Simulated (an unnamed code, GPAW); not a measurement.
# Polarisability and absorbance of two-dimensional CdBrCl (model structure), part 2 of 3

Aim: how much light one layer of CdBrCl (model structure) absorbs, and at which energies. The structure is a model built here, which may or may not match a known phase. The cell is first relaxed with the unnamed code.

GPAW 26.7.0; DFT, PBE, plane-wave PAW (GPAW data sets), scalar-relativistic, RPA, optical limit.

So far: Set-up; Relaxation.

### Step 3. Ground state

First the ground state: is it a metal or has it a gap?

This step: DFT, PBE, plane-wave PAW (GPAW data sets), scalar-relativistic, ground state (GPAW 26.7.0).

The cell differs from the one that the last finished run ended in (c 29.704 → 18.821 Å).

Input file gs.py:

```python
from ase import Atoms
from ase.dft.bandgap import bandgap
from gpaw import GPAW, PW, FermiDirac

atoms = Atoms(['Cd', 'Br', 'Cl'],
              cell=[[4.209142568100, -0.000595432700, 0.000000000000],
                    [0.006107600600, 4.091445326300, 0.000000000000],
                    [0.000000000000, 0.000000000000, 18.820760460000]],
              scaled_positions=[[0.005467260400, 0.504506336900, 0.496405499400],
                                [0.505429654900, 0.503822842500, 0.581337050700],
                                [0.005277004600, 0.004423730600, 0.418662949300]],
              pbc=[True, True, False])
atoms.calc = GPAW(mode=PW(500), xc='PBE', kpts={'size': (5, 6, 1), 'gamma': True},
                  occupations=FermiDirac(0.05), maxiter=150, txt='gs.txt')
print('energy (eV)', atoms.get_potential_energy())
print('Fermi level (eV)', atoms.calc.get_fermi_level())
print('valence electrons', atoms.calc.get_number_of_electrons())
print('gap (eV)', bandgap(atoms.calc, output=None)[0])
print('direct gap (eV)', bandgap(atoms.calc, direct=True, output=None)[0])
atoms.calc.write('gs.gpw')
```

Launch:

```console
OMP_NUM_THREADS=1 python gs.py
```

Numbers of over 12 decimals in the logs are rounded to 6 here.

What it wrote:

```text
__  _  _
 | _ |_)|_||  |
 |__||  | ||/\| - 26.7.0

Versions:
  Python: 3.12.14
  ASE:    3.29.0
  Numpy:  2.5.5
  Scipy:  1.18.1
  Libxc:  7.0.0

Input parameters:
  mode=PW(ecut=500.0),
  kpts=MonkhorstPack(size=(5, 6, 1), gamma=True),
  maxiter=150,
  occupations=Occupations(name='fermi-dirac', width=0.05, fixmagmom=False),
  xc=XC(name='PBE')

Diagonalizing LCAO Hamiltonian
Converting LCAO to pw mode

              Br

         Cd

       Cl

Atoms  # Å, Bohr magnetons
|   | symbol |        x |        y |         z |    initial magnetic moments |
| 0 |     Cd | 0.026094 | 2.064157 |  9.342729 | ( 0.0000,  0.0000,  0.0000) |
| 1 |     Br | 2.130503 | 2.061063 | 10.941205 | ( 0.0000,  0.0000,  0.0000) |
| 2 |     Cl | 0.022239 | 0.018096 |  7.879555 | ( 0.0000,  0.0000,  0.0000) |

Unit cell  # Å
| periodic |        x |         y |         z |   lengths |    angles |
|      yes | 4.209143 | -0.000595 |  0.000000 |  4.209143 | 90.000000 |
|      yes | 0.006108 |  4.091445 |  0.000000 |  4.091450 | 90.000000 |
|       no | 0.000000 |  0.000000 | 18.820760 | 18.820760 | 89.922576 |

Number of symmetries: 1
Symmetry operations  # r_c * U_cc + t_c -> r_c
|   | kind |            matrix            |
| 0 |  E   |  1, 0, 0,  0, 1, 0,  0, 0, 1 |

BZ-sampling:
  Number of BZ points: 30
  Number of IBZ points: 16

  Monkhorst-Pack size: [5, 6, 1]
  Monkhorst-Pack shift: [0.0, 0.083333, 0.0]

K-points  # in reciprocal-cell coordinates
|     |                                coordinates |     weight |
|   0 | (  0.00000000,   0.00000000,   0.00000000) | 0.03333333 |
|   1 | (  0.00000000,   0.16666667,   0.00000000) | 0.06666667 |
|   2 | (  0.00000000,   0.33333333,   0.00000000) | 0.06666667 |
|   3 | (  0.00000000,   0.50000000,   0.00000000) | 0.03333333 |
|   4 | (  0.20000000,  -0.33333333,   0.00000000) | 0.06666667 |
|   5 | (  0.20000000,  -0.16666667,   0.00000000) | 0.06666667 |
|   6 | (  0.20000000,   0.00000000,   0.00000000) | 0.06666667 |
|   7 | (  0.20000000,   0.16666667,   0.00000000) | 0.06666667 |
|   8 | (  0.20000000,   0.33333333,   0.00000000) | 0.06666667 |
|   9 | (  0.20000000,   0.50000000,   0.00000000) | 0.06666667 |
| ... |                                            |            |
|  15 | (  0.40000000,   0.50000000,   0.00000000) | 0.06666667 |

Plane wave coefficients: 8275
Cutoff: 500.0 eV

Spin-components: 1 (collinear spins)
Bands:           17
Projectors:      16
Spin-degeneracy: 2
Datatype:        complex128

Parallelization:
  kpt:    1
  domain: 1
  band:   1

Density:
  Valence electrons: 26.0
  Components: 1
  Grid points: [24 24 98]
  Charge: 0.0  # |e|

Potential:
  Grid points: [24 24 98]

species:
  Cd:
    name:    Cadmium
    id:
    Z:       48.0
    valence: 12
    core:    36
    charge:  0.0  # [|e|]
    compensation charges:
      type: gauss
      rc: 0.38  # [Å]
      lmax: 2
    cutoffs:
      filter: 2.12  # [Å]
      core: 2.62  # [Å]
    projectors
    | kind |    occ | energy [eV] | rcut [Å] |
    |   5s |  2.000 |      -5.655 |    1.191 |
    |   5p |  0.000 |      -1.186 |    1.228 |
    |   4d | 10.000 |     -11.739 |    1.164 |
    |    s |        |      21.556 |    1.191 |
    |    p |        |      26.026 |    1.228 |
    |    d |        |      15.473 |    1.164 |

    Using partial waves for Cd as LCAO basis

  Br:
    name:    Bromine
    id:
    Z:       35.0
    valence: 7
    core:    28
    charge:  0.0  # [|e|]
    compensation charges:
      type: gauss
      rc: 0.35  # [Å]
      lmax: 2
    cutoffs:
      filter: 1.98  # [Å]
      core: 2.38  # [Å]
    projectors
    | kind |    occ | energy [eV] | rcut [Å] |
    |   4s |  2.000 |     -20.121 |    1.111 |
    |   4p |  5.000 |      -7.861 |    1.111 |
    |    s |        |       7.091 |    1.111 |
    |    p |        |      19.351 |    1.111 |
    |    d |        |       0.000 |    1.111 |

    Using partial waves for Br as LCAO basis

  Cl:
    name:    Chlorine
    id:
    Z:       17.0
    valence: 7
    core:    10
    charge:  0.0  # [|e|]
    compensation charges:
      type: gauss
      rc: 0.25  # [Å]
      lmax: 2
    cutoffs:
      filter: 1.40  # [Å]
      core: 1.49  # [Å]
    projectors
    | kind |    occ | energy [eV] | rcut [Å] |
    |   3s |  2.000 |     -20.689 |    0.794 |
    |   3p |  5.000 |      -8.594 |    0.794 |
    |    s |        |       6.523 |    0.794 |
    |    p |        |      18.617 |    0.794 |
    |    d |        |       0.000 |    0.794 |

    Using partial waves for Cl as LCAO basis

Reference energy: -235630.315461  # eV

eigensolver:
  PPCG
  Converge bands: occupied
  niter=2

density mixing:
  MSR1-Mixer
  Pratt-step length: 0.05
  Maximum mixing coefficient: 0.75
  Old densities: 10
  SVD Regularization: 0.005
  Good broyden scale: 1.0
  Trust region scale: 1.0
  Backstep threshold: 4.0
  History deletion threshold: 6.0
  Fourier metric: weight=20.0, sigma=0.015

occupation numbers:
  Fermi-Dirac:
    width: 0.0500  # eV

poisson solver:
  ecut: 4000.0  # eV

xc functional:
  name: PBE with 2 nearest neighbor stencil

convergence criteria:
- Maximum [total energy] change in last 3 cyles: 0.0005 eV / valence electron
- Maximum integral of absolute [dens]ity change: 0.0001 electrons / valence electron
- Maximum integral of absolute [eigenst]ate change: 4e-08 eV^2 / valence electron
maximum number of iterations: 150

SCF iterations
|iter     |      energy | eigst |  dens |
|iter:   1||   -7.886840 | -0.72 |       |
|iter:   2||   -7.740780 | -1.96 | -1.19 |
|iter:   3||   -7.220810 | -1.20 | -1.23 |
|iter:   4||   -7.214268 | -2.78 | -1.76 |
|iter:   5||   -7.214783c| -3.95 | -2.22 |
|iter:   6||   -7.214707c| -4.34 | -2.80 |
|iter:   7||   -7.214697c| -5.29 | -3.24 |
|iter:   8||   -7.214698c| -6.45 | -3.63 |
|iter:   9||   -7.214698c| -7.50c| -4.20c|

Converged in 9 steps
Energy contributions relative to reference atoms: (reference = -235630.315461)

Energy contributions:
  Kinetic:          20.998913
  Coulomb:         -19.654160
  Zero:              0.041557
  External:          0.000000
  Xc:               -8.601009
  Entropy:          -0.000000
  Spinorbit:         0.000000
  ----------------------------
  Free energy:      -7.214698
  Extrapolated:     -7.214698

dipole moment: (-28.702313, -14.907394, 0.028888)  # |e|*Ang

Fermi level: -3.321
Eigenvalues  # (at kpt = [0.000, 0.000, 0.000])
| band index |      eig [eV] | occ [0-2] |
|          0 |       -18.585 |     2.000 |
|        ... |               |           |
|          5 |       -11.722 |     2.000 |
|          6 |       -11.568 |     2.000 |
|          7 |        -7.635 |     2.000 |
|          8 |        -6.417 |     2.000 |
|          9 |        -6.275 |     2.000 |
|         10 |        -5.712 |     2.000 |
|         11 |        -5.458 |     2.000 |
|         12 |        -5.075 |     2.000 |
|         13 |        -2.000 |     0.000 |
|         14 |         0.248 |     0.000 |
|         15 |         1.838 |     0.000 |
|         16 |         2.064 |     0.000 |

Gap: 3.003 eV
Transition (v -> c):
  (s=0, k=12, n=12, [0.40, 0.00, 0.00]) -> (s=0, k=0, n=13, [0.00, 0.00, 0.00])
Direct/indirect transitions are different
Direct gap: 3.074 eV
Transition at: (s=0, k=0, n=12, [0.00, 0.00, 0.00])
vacuum-level: 2.247  # V

--- standard output ---
energy (eV) -7.214698
Fermi level (eV) -3.321387
valence electrons 26.0
gap (eV) 3.003366
direct gap (eV) 3.074075
```

Numbers from this step:

| Quantity | Value |
| --- | --- |
| energy | -7.215 eV |
| Fermi energy | -3.321 eV |
| gap on the k-mesh | 3.003 eV |
| direct gap on the mesh | 3.074 eV |
| electrons | 26 |

There is a gap, 3.00 eV on this mesh (points off the mesh can give less), so no carriers' term is needed.

### Step 4. Bands for the response

The response needs many more empty bands than the density does.

This step: DFT, PBE, plane-wave PAW (GPAW data sets), scalar-relativistic, bands at fixed density (GPAW 26.7.0).

Input file nscf.py:

```python
from ase.dft.bandgap import bandgap
from gpaw import GPAW, FermiDirac

calc = GPAW('gs.gpw').fixed_density(kpts={'size': (13, 14, 1), 'gamma': True}, nbands=66, convergence={'bands': 60},
                                    occupations=FermiDirac(0.001), txt='nscf.txt')
print('gap (eV)', bandgap(calc, output=None)[0])
print('direct gap (eV)', bandgap(calc, direct=True, output=None)[0])
print('top band over the Fermi level (eV)', min(calc.get_eigenvalues(kpt=k)[59] for k in range(len(calc.get_ibz_k_points()))) - calc.get_fermi_level())
calc.write('full.gpw', mode='all')
```

Launch:

```console
OMP_NUM_THREADS=1 python nscf.py
```

What it wrote:

```text
Diagonalizing LCAO Hamiltonian
Converting LCAO to pw mode
convergence criteria:
- Maximum integral of absolute [eigenst]ate change: 4e-08 eV^2 / valence electron
maximum number of iterations: 150

SCF iterations
|iter     |      energy | eigst |  dens |
|iter:   1||             | +3.67 |       |
|iter:   2||             | +2.24 |       |
|iter:   3||             | +1.23 |       |
|iter:   4||             | +0.04 |       |
|iter:   5||             | -0.97 |       |
|iter:   6||             | -1.76 |       |
|iter:   7||             | -2.50 |       |
|iter:   8||             | -3.19 |       |
|iter:   9||             | -3.84 |       |
|iter:  10||             | -4.45 |       |
|iter:  11||             | -5.05 |       |
|iter:  12||             | -5.63 |       |
|iter:  13||             | -6.20 |       |
|iter:  14||             | -6.73 |       |
|iter:  15||             | -7.23 |       |
|iter:  16||             | -7.56c|       |
SCF steps: 16
  __  _  _
 | _ |_)|_||  |
 |__||  | ||/\| - 26.7.0

Versions:
  Python: 3.12.14
  ASE:    3.29.0
  Numpy:  2.5.5
  Scipy:  1.18.1
  Libxc:  7.0.0

Input parameters:
  mode=PW(ecut=500.0),
  convergence={'bands': 60},
  gpts=array([24, 24, 98]),
  kpts=MonkhorstPack(size=(13, 14, 1), gamma=True),
  maxiter=150,
  nbands=66,
  occupations=Occupations(name='fermi-dirac', width=0.001, fixmagmom=False),
  parallel={},
  xc=XC(name='PBE')

--- standard output ---
gap (eV) 2.996522
direct gap (eV) 3.074075
top band over the Fermi level (eV) 17.914433
```

Read-outs, printed or worked out from the files:

* gap on the k-mesh: 2.997 eV

[end of part 2 of 3]

[Machine, clock and banner lines and Python warnings are left out of the logs.]

[Logs are printed without paths, hosts, clocks, repeated set-up lines and the standing remarks that a program may print on its own settings, such as how far it seeks lower states.]

[Hosts, paths, dates, database ids (printed as entryN), source tags and the programs' standing remarks are cut or masked in the printed files.]
